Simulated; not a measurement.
# Angle-resolved view of monolayer CeBrO, part 3 of 6

Aim: the bands that angle-resolved photoemission would see on monolayer CeBrO, and the vacuum level.

DFT, PBEsol+U, plane-wave PAW, default files, scalar-relativistic (the session's first sound run).

So far, gap on the k-mesh (eV): step 2 (the crystal that the slab is cut from) 2.15.

In doubt: a part-filled 4f shell, where there is one, can sit in one of many states, so energies may not be the lowest and differences between runs may mislead; derivatives with an open 4f shell can jump between states, which bears on forces and vibrations.

## (4) Bands by layer (continued)

A(k,E), total, spin up over k along the path and E. Zero: valence-band maximum.

Ten even steps from '_' (0.07 eV⁻¹) to '@' (5.79 eV⁻¹), each cell a mean:
```
@@@@@@@@@@@@@@@@@@@@@@@@@@@@@@@@@@%%%%%%%%%%%%##%%%%%%@@@@@@
------------======++++******++++======----------------------
______....::::::::::::::::::::::::::::::::::::........______
......::....____________________________..........::::......
......________________________________________________......
____________________________________________________________
____________________________________________________________
____________________________________________________________
____________........::::::::::........______________________
------------::::::::..::::::....::::::::--------------------
::::::::::::--------==++++++====------------------::::::::::
::::::::--====++**##%%%%##%%%%##****++++====--------::::::::
%%%%@@@@@@@@%%%%%%**==------==**######%%%%@@@@@@@@@@@@@@%%%%
@@@@%%######**==------------------==++******##########%%@@@@
######**++==++++====----::------==++++**####%%##############
******########******############****####**++++++++++++******
::--------====++++**************++++==--::::......::::----::
____________................................::::::....______
____________________________________________________________
____________________________________________________________
____________________________________________________________
____________________________________________________________
```
Columns: k along the path (Å⁻¹) from 0 to 2.48; rows upwards: E (eV) from -6.52 to 4.36.

A(k,E), total, spin dn over k along the path and E. Zero: valence-band maximum.

Ten even steps from '_' (0.06 eV⁻¹) to '@' (5.80 eV⁻¹), each cell a mean:
```
------==========++++**######****++==------------------------
............::::--------------------::::::::::::::..........
______..::::::::::::::::::::::::::::::::::::::::::....______
..::::....____________________________________........::::..
____________________________________________________________
____________________________________________________________
____________________________________________________________
____________________________________________________________
____________________________________________________________
____________________________________________________________
____________......::----==----::::......____________________
::::::----==++****##%%%%%%%%%%##******++++==--------::::::::
%%%%@@@@@@%%######**==::::::==++******##%%%%@@@@@@@@@@@@%%%%
@@@@%%##****++==------------------==++++++****####**##%%@@@@
######**++++++++====----------====++****##%%################
******######**********########************++++++++++++++****
::::::------====++++************++====--::::::..::::::::::::
______________........................................______
____________________________________________________________
____________________________________________________________
____________________________________________________________
____________________________________________________________
```
Columns: k along the path (Å⁻¹) from 0 to 2.48; rows upwards: E (eV) from -6.52 to 4.36.

A(k,E), top over k along the path and E. Zero: valence-band maximum.

Values in eV⁻¹, 12 rows by 16 columns, each cell a mean:
```
0.80 0.86 0.98 1.14 1.35 1.66 1.87 1.78 1.47 1.16 0.97 0.87 0.84 0.85 0.84 0.80
0.15 0.20 0.29 0.36 0.41 0.42 0.41 0.42 0.43 0.43 0.41 0.37 0.35 0.30 0.20 0.15
0.15 0.12 0.08 0.08 0.09 0.09 0.10 0.10 0.09 0.08 0.08 0.08 0.09 0.09 0.13 0.15
0.06 0.06 0.06 0.07 0.08 0.08 0.09 0.09 0.08 0.07 0.07 0.06 0.06 0.06 0.06 0.06
0.10 0.10 0.12 0.15 0.19 0.22 0.23 0.22 0.20 0.17 0.14 0.11 0.11 0.10 0.10 0.10
0.34 0.36 0.40 0.47 0.62 0.96 1.34 1.15 0.76 0.55 0.46 0.42 0.40 0.38 0.36 0.34
1.58 1.90 2.45 2.83 3.20 3.10 2.70 2.90 3.22 2.96 2.73 2.50 2.32 2.21 1.84 1.57
3.16 2.76 2.17 1.91 1.52 1.22 1.14 1.18 1.34 1.78 1.95 2.15 2.35 2.48 2.85 3.16
1.24 1.29 1.30 1.08 0.89 0.92 1.03 0.98 0.88 0.95 1.11 1.12 1.05 1.07 1.17 1.24
0.22 0.25 0.24 0.26 0.31 0.30 0.28 0.29 0.31 0.29 0.30 0.37 0.41 0.41 0.34 0.23
0.06 0.06 0.06 0.06 0.06 0.06 0.06 0.06 0.06 0.06 0.06 0.07 0.08 0.07 0.07 0.06
0.03 0.03 0.03 0.03 0.03 0.03 0.03 0.03 0.03 0.03 0.03 0.03 0.03 0.03 0.03 0.03
```
Columns: k along the path (Å⁻¹) from 0 to 2.48; rows upwards: E (eV) from -6.52 to 4.36.

A(k,E), middle over k along the path and E. Zero: valence-band maximum.

Values in eV⁻¹, 12 rows by 16 columns, each cell a mean:
```
3.74 3.68 3.62 3.64 3.72 3.88 4.00 3.94 3.76 3.55 3.42 3.36 3.34 3.45 3.64 3.74
0.90 1.29 1.63 1.52 1.43 1.43 1.45 1.44 1.43 1.46 1.54 1.61 1.61 1.59 1.25 0.90
1.25 0.84 0.36 0.25 0.23 0.23 0.23 0.23 0.23 0.24 0.26 0.31 0.36 0.46 0.89 1.26
0.23 0.21 0.18 0.17 0.17 0.17 0.17 0.17 0.17 0.17 0.17 0.18 0.18 0.19 0.21 0.23
0.34 0.35 0.40 0.51 0.63 0.68 0.69 0.69 0.66 0.58 0.45 0.36 0.33 0.33 0.34 0.34
1.51 1.47 1.39 1.26 1.17 1.17 1.20 1.18 1.16 1.22 1.34 1.44 1.48 1.48 1.49 1.51
2.88 2.89 2.48 2.04 1.79 1.66 1.61 1.63 1.72 1.90 2.17 2.48 2.69 2.80 2.91 2.87
4.02 3.41 3.06 2.92 2.26 1.62 1.33 1.45 1.91 2.67 3.29 3.88 4.20 4.06 3.82 4.04
4.18 4.61 5.12 5.28 5.67 6.01 6.18 6.10 5.87 5.31 4.65 3.84 3.37 3.48 3.93 4.15
0.63 0.78 0.97 1.30 1.72 2.03 2.15 2.10 1.88 1.59 1.46 1.40 1.35 1.30 1.02 0.65
0.16 0.17 0.18 0.21 0.23 0.25 0.26 0.26 0.25 0.22 0.21 0.21 0.21 0.20 0.17 0.16
0.08 0.08 0.09 0.09 0.10 0.11 0.11 0.11 0.10 0.10 0.09 0.09 0.09 0.09 0.08 0.08
```
Columns: k along the path (Å⁻¹) from 0 to 2.48; rows upwards: E (eV) from -6.52 to 4.36.

Peaks of A(k,E) at the labelled points: for each region the eleven nearest the zero at most, each over 6 % of that point's highest, and the highest may be left out; weight and spread sum the levels within three half widths or 0.3 eV, so near peaks share levels. Peaks of the spectral function, the first 40 of 58 rows:

```csv
point,weight on,E (eV),A (1/eV),weight near the peak,rms spread of levels (eV)
K,total,-3.48,8.554,6,0.126
K,total,-2.78,9.88,12,0.333
K,total,-2.38,11.82,16,0.337
K,total,-0.54,3.745,2,0
K,total,2.42,2.72,2,0.114
K,total,4.36,10.64,13,0.311
K,top,-3.48,1.625,1.005,0.11
K,top,-2.2,4.113,4.781,0.267
K,top,-0.54,0.487,0.219,0
K,top,4.38,1.492,1.883,0.32
K,middle,-3.46,5.243,3.934,0.13
K,middle,-2.8,5.666,5.654,0.309
K,middle,-2.46,3.978,5.126,0.32
K,middle,-1.88,3.874,4.911,0.331
K,middle,-1.62,4.081,3.472,0.183
K,middle,-0.54,2.602,1.459,0
K,middle,2.42,2.185,1.655,0.114
K,middle,4.36,7.043,8.506,0.308
Γ,total,-3.46,11.25,12,0.264
Γ,total,-2.32,4.63,3,0.19
Γ,total,-1.92,3.734,4,0.36
Γ,total,-1.18,13.67,10,0.137
Γ,total,0,2.234,1,0
Γ,total,3.4,4.32,6,0.277
Γ,total,4.4,11.02,15,0.356
Γ,top,-3.46,1.122,1.383,0.308
Γ,top,-3.06,1.172,1.085,0.228
Γ,top,-2.32,1.663,1.074,0.172
Γ,top,-1.92,1.157,1.285,0.328
Γ,top,-1.18,5.743,3.897,0.091
Γ,top,4.38,2.592,3.448,0.337
Γ,middle,-3.76,7.62,8.267,0.182
Γ,middle,-3.46,8.853,9.075,0.233
Γ,middle,-2.34,1.264,0.816,0.2
Γ,middle,-1.92,1.369,1.382,0.354
Γ,middle,-1.16,2.13,2.135,0.233
Γ,middle,0,1.407,0.754,0
Γ,middle,3.34,2.68,2.859,0.277
Γ,middle,4.4,5.433,7.513,0.368
M,total,-4.18,3.733,2,0.032
```

The DOS has structure finer than the step of the table below, so its rows give means over 1 eV, whole bins alone (the curve runs from -20.8 to 4.10 eV). Peaks (eV: height): total -16.0: 11.3, -13.5: 9.70, -3.3: 11.7, -2.0: 13.9; Br 4p -2.7: 3.37, -2.0: 8.79; O 2p -3.3: 7.03, -1.9: 3.50; Ce 5d -3.3: 2.61, -2.1: 0.805, 3.2: 1.59, 4.0: 2.56; Ce 4f -1.9: 0.502, -0.7: 2.95.

* holds the states left over by the projection beside any projected weight of its own. DOS against E, zero at the valence-band maximum; means over each step; 7 of 10 lines; values in states/eV/cell:

```csv
E (eV),total,Br 4p,O 2p,Ce 5d,Ce 4f,Ce 6p*,Ce 6s
-20,0,0,0,0,0,0,0
-19,2.59,0.0116,0.0105,0.170,0.00593,0,0.115
-18,1.26,0.00439,0.0104,0.0993,0.00441,0,0.0473
-17,0.491,0.00276,0.0151,0.0224,0.00116,0,0.0106
-16,7.58,0.0483,0.213,0.0836,0.00223,0,0.0480
-15,1.79,0.00723,0.0216,0.0888,0.00504,0,0.0325
-14,4.45,0.0105,0.0175,0.214,0.00757,0,0.112
-13,1.85,0.00174,0.00506,0.0625,0.00298,0,0.0310
-12,0,0,0,0,0,0,0
-11,0,0,0,0,0,0,0
-10,0,0,0,0,0,0,0
-9,0,0,0,0,0,0,0
-8,0,0,0,0,0,0,0
-7,0,0,0,0,0,0,0
-6,0,0,0,0,0,0,0
-5,3.6e-4,6.6e-5,1.7e-4,8.7e-5,4.0e-6,4.0e-6,3.1e-5
-4,3.08,0.437,1.69,0.711,0.0283,0.0484,0.144
-3,8.72,2.23,4.45,1.47,0.117,0.206,0.192
-2,10.2,6.35,2.72,0.511,0.324,0.210,0.0717
-1,3.03,1.47,0.374,0.0699,1.07,0.0349,0.00832
0,0.925,0.0455,0.138,0.0130,0.720,0.00539,0.00320
1,0,0,0,0,0,0,0
2,0.125,0.00415,0.0133,0.0938,0.0105,0.00281,6.3e-5
3,1.91,0.0666,0.228,1.14,0.281,0.0892,0.0781
```

Simulated valence spectra by photon energy, shown to 13 eV, since a deeper line would dwarf them at some energies; the 100 % can be that line's tail at the edge; this run's widths, added to any smearing of the DOS itself: Gaussian 0.1 eV, Lorentzian 0.1 eV plus 0.08 an eV of depth. Intensity against binding energy, zero at the valence-band maximum; values in % of the maximum within 13 eV:

```csv
binding energy (eV),21.2 eV,40.8 eV,1486.7 eV,5950 eV
-1,0.933,1.19,1.35,1.36
0,4.45,12.1,12.7,4.64
1,15.2,17.6,24.5,17.5
2,97.2,81.0,96.1,96.2
3,73.5,90.3,47.3,43.3
4,29.4,37.9,17.3,15.9
5,3.05,3.92,2.66,3.14
6,1.16,1.62,1.67,2.44
7,0.633,1.04,1.56,2.59
8,0.402,0.854,1.74,3.13
9,0.279,0.845,2.19,4.13
10,0.205,0.985,3.07,5.94
11,0.157,1.36,4.92,9.70
12,-,2.40,9.94,19.9
```

Maxima picked by a test of local sharpness, so broad peaks and shoulders can be missing; peaks within 0.45 eV of a curve's cut are left out. Valence peaks, by row:

```csv
photon energy (eV),binding energy (eV),height (% of the maximum within 13 eV),main shell,its share (%)
21.2,3.172,76.86,O 2p,53.82
21.2,1.872,100,Br 4p,66.43
40.8,18.47,9.346,Ce 5p,56.74
40.8,15.92,25.34,Ce 5p,86.62
40.8,3.222,100,O 2p,84.13
40.8,1.872,83.04,O 2p,66.09
40.8,0.6221,30.94,Ce 4f,82.59
1487,18.47,28.14,Ce 5p,61.82
1487,15.92,79.49,Ce 5p,90.57
1487,13.77,55.35,Ce 5p,47.14
1487,2.772,49.48,Br 4p,67.34
1487,1.872,100,Br 4p,84.05
1487,0.6721,41.31,Ce 4f,86.01
5950,18.42,45.85,Ce 5p,80.13
5950,15.92,163.1,Ce 5p,92.95
5950,13.72,111.4,Ce 5p,48.13
5950,2.722,47.69,Br 4p,77.97
5950,1.872,100,Br 4p,91.78
```

The planar mean, electrostatic potential oscillates, so the rows of the table below give means over windows of 1 Å about each position, cut where the curve ends. Its maxima inside the range that stand out by 2 % of the span (Å: eV): 8.3: -0.689, 11.0: 2.14, 13.6: -0.689. Its minima: 7.6: -6.77, 9.6: -12.4, 12.3: -12.4, 14.3: -6.77.

From the valence-band maximum. The planar mean, electrostatic potential by z; means over each step:

```csv
z (Å),"planar mean, electrostatic potential (eV)"
0,6.38
1,6.38
2,6.38
3,6.38
4,6.38
5,6.36
6,5.88
7,-1.35
8,-3.68
9,-7.09
10,-9.31
11,0.319
12,-10.0
13,-6.18
14,-4.16
15,-0.326
16,6.01
17,6.36
18,6.38
19,6.38
20,6.38
21,6.38
```

Shapes are the site's partial DOS without matrix elements, which overweights lines from ligand s bands. Intensity against emission energy less the core level's binding energy, zero at the valence-band maximum; read off at these points; 7 of 9 lines; values in % of the unpolarised maximum:

```csv
emission energy less the core level's binding energy (eV),Br K-beta valence,"Br K-beta valence, E along x","Br K-beta valence, E along y","Br K-beta valence, E along z",Br L3-N1,O K,"O K, E along x"
-20,0.839,0.819,0.819,0.879,4.12,0.188,0.191
-19,1.00,0.972,0.972,1.06,6.11,0.355,0.360
-18,1.18,1.14,1.14,1.27,9.50,0.564,0.590
-17,1.41,1.36,1.36,1.51,16.4,1.20,1.26
-16,1.63,1.59,1.59,1.72,28.7,2.36,2.39
-15,1.76,1.73,1.73,1.81,51.1,1.29,1.35
-14,1.86,1.85,1.85,1.89,92.0,0.712,0.746
-13,2.03,2.02,2.02,2.06,81.7,0.436,0.444
-12,2.33,2.31,2.31,2.35,35.8,0.303,0.309
-11,2.79,2.78,2.78,2.82,16.8,0.296,0.302
-10,3.49,3.47,3.47,3.53,9.45,0.340,0.347
-9,4.53,4.50,4.50,4.58,6.02,0.435,0.443
-8,6.16,6.12,6.12,6.24,4.19,0.610,0.623
-7,8.87,8.80,8.80,9.02,3.13,0.958,0.982
-6,13.8,13.7,13.7,14.1,2.53,1.80,1.86
-5,23.9,23.6,23.6,24.5,2.40,5.13,5.37
-4,44.4,43.8,43.8,45.4,3.27,43.3,47.2
-3,76.9,75.9,75.8,78.9,3.66,94.3,89.1
-2,100.0,98.8,98.8,102,3.13,66.9,68.5
-1,74.5,76.9,76.9,69.8,1.65,13.9,12.1
0,38.3,40.0,40.0,35.1,1.05,5.55,2.25
1,20.3,21.0,21.0,18.9,0.790,1.13,1.05
```

Recipe: projected DOS times atomic cross section and asymmetry factor (unpolarised light, 45° from the beam), occupied states only, Fermi edge at 20 K, a Lorentzian width of 0.1 eV growing by 0.08 eV per eV of binding energy, and a resolution of 0.1 eV. Each atom is damped by exp[−depth/(λ cos θ)], θ = 0° from the normal, λ from the universal curve. Curves are cut 10 eV under the photon energy, above any shell that the free atom's threshold puts out of reach, or at the lower edge of the window: 11.2 eV at 21.2 eV, 20.8 eV at 40.8 eV, 20.8 eV at 1486.7 eV and 20.8 eV at 5950 eV. A star in tables and legends marks shells that hold the states left over by the projection (0.2 % of the filled ones), a stand-in for orbitals that the files don't project on. Matrix elements of the solid and inelastic losses aren't modelled, nor non-dipole terms, which matter above 3 keV.

How the area divides among the shells (%):

```csv
shell,21.2 eV,40.8 eV,1486.7 eV,5950 eV
Br 4s,0.0,0.9,10.5,15.4
Br 4p,45.8,8.9,23.0,16.3
Ce 5p,0.0,21.8,44.4,60.5
Ce 5d,15.2,6.1,6.1,2.9
Ce 4f,0.6,7.6,6.6,0.6
O 2s,0.0,3.9,7.2,3.4
O 2p,38.3,50.7,1.7,0.2
```

Regions along c: top from 12.7 to 18.4 Å, middle from 9.3 to 12.7 Å. The top region's edge passes close to a layer, so the weights are only a guide.

The largest force component on a free atom is 0.075 eV/Å. The relaxation held a dispersion term that this run leaves out, so the two needn't agree; the term doesn't enter the levels.

Run time: 2.8 min on 4 threads of Arm Neoverse V1, shared host (SCF, states at listed k-points, fields at the nuclei and DOS, PBEsol+U, spin-polarised, CeBrO, 6 atoms, k-mesh 12×12×1, cutoff 420 eV).

(Continued in part 4 of 6.)

[Logs are printed without paths, hosts, clocks, repeated set-up lines and the standing remarks that a program may print on its own settings, such as how far it seeks lower states.]

[Hosts, paths, dates, database ids (printed as entryN), source tags and the programs' standing remarks are cut or masked in the printed files.]

[Maps of the electrostatic potential energy from the program leave out the sawtooth potential of an applied field or a dipole correction, so their vacuum need not be flat; work functions include it.]
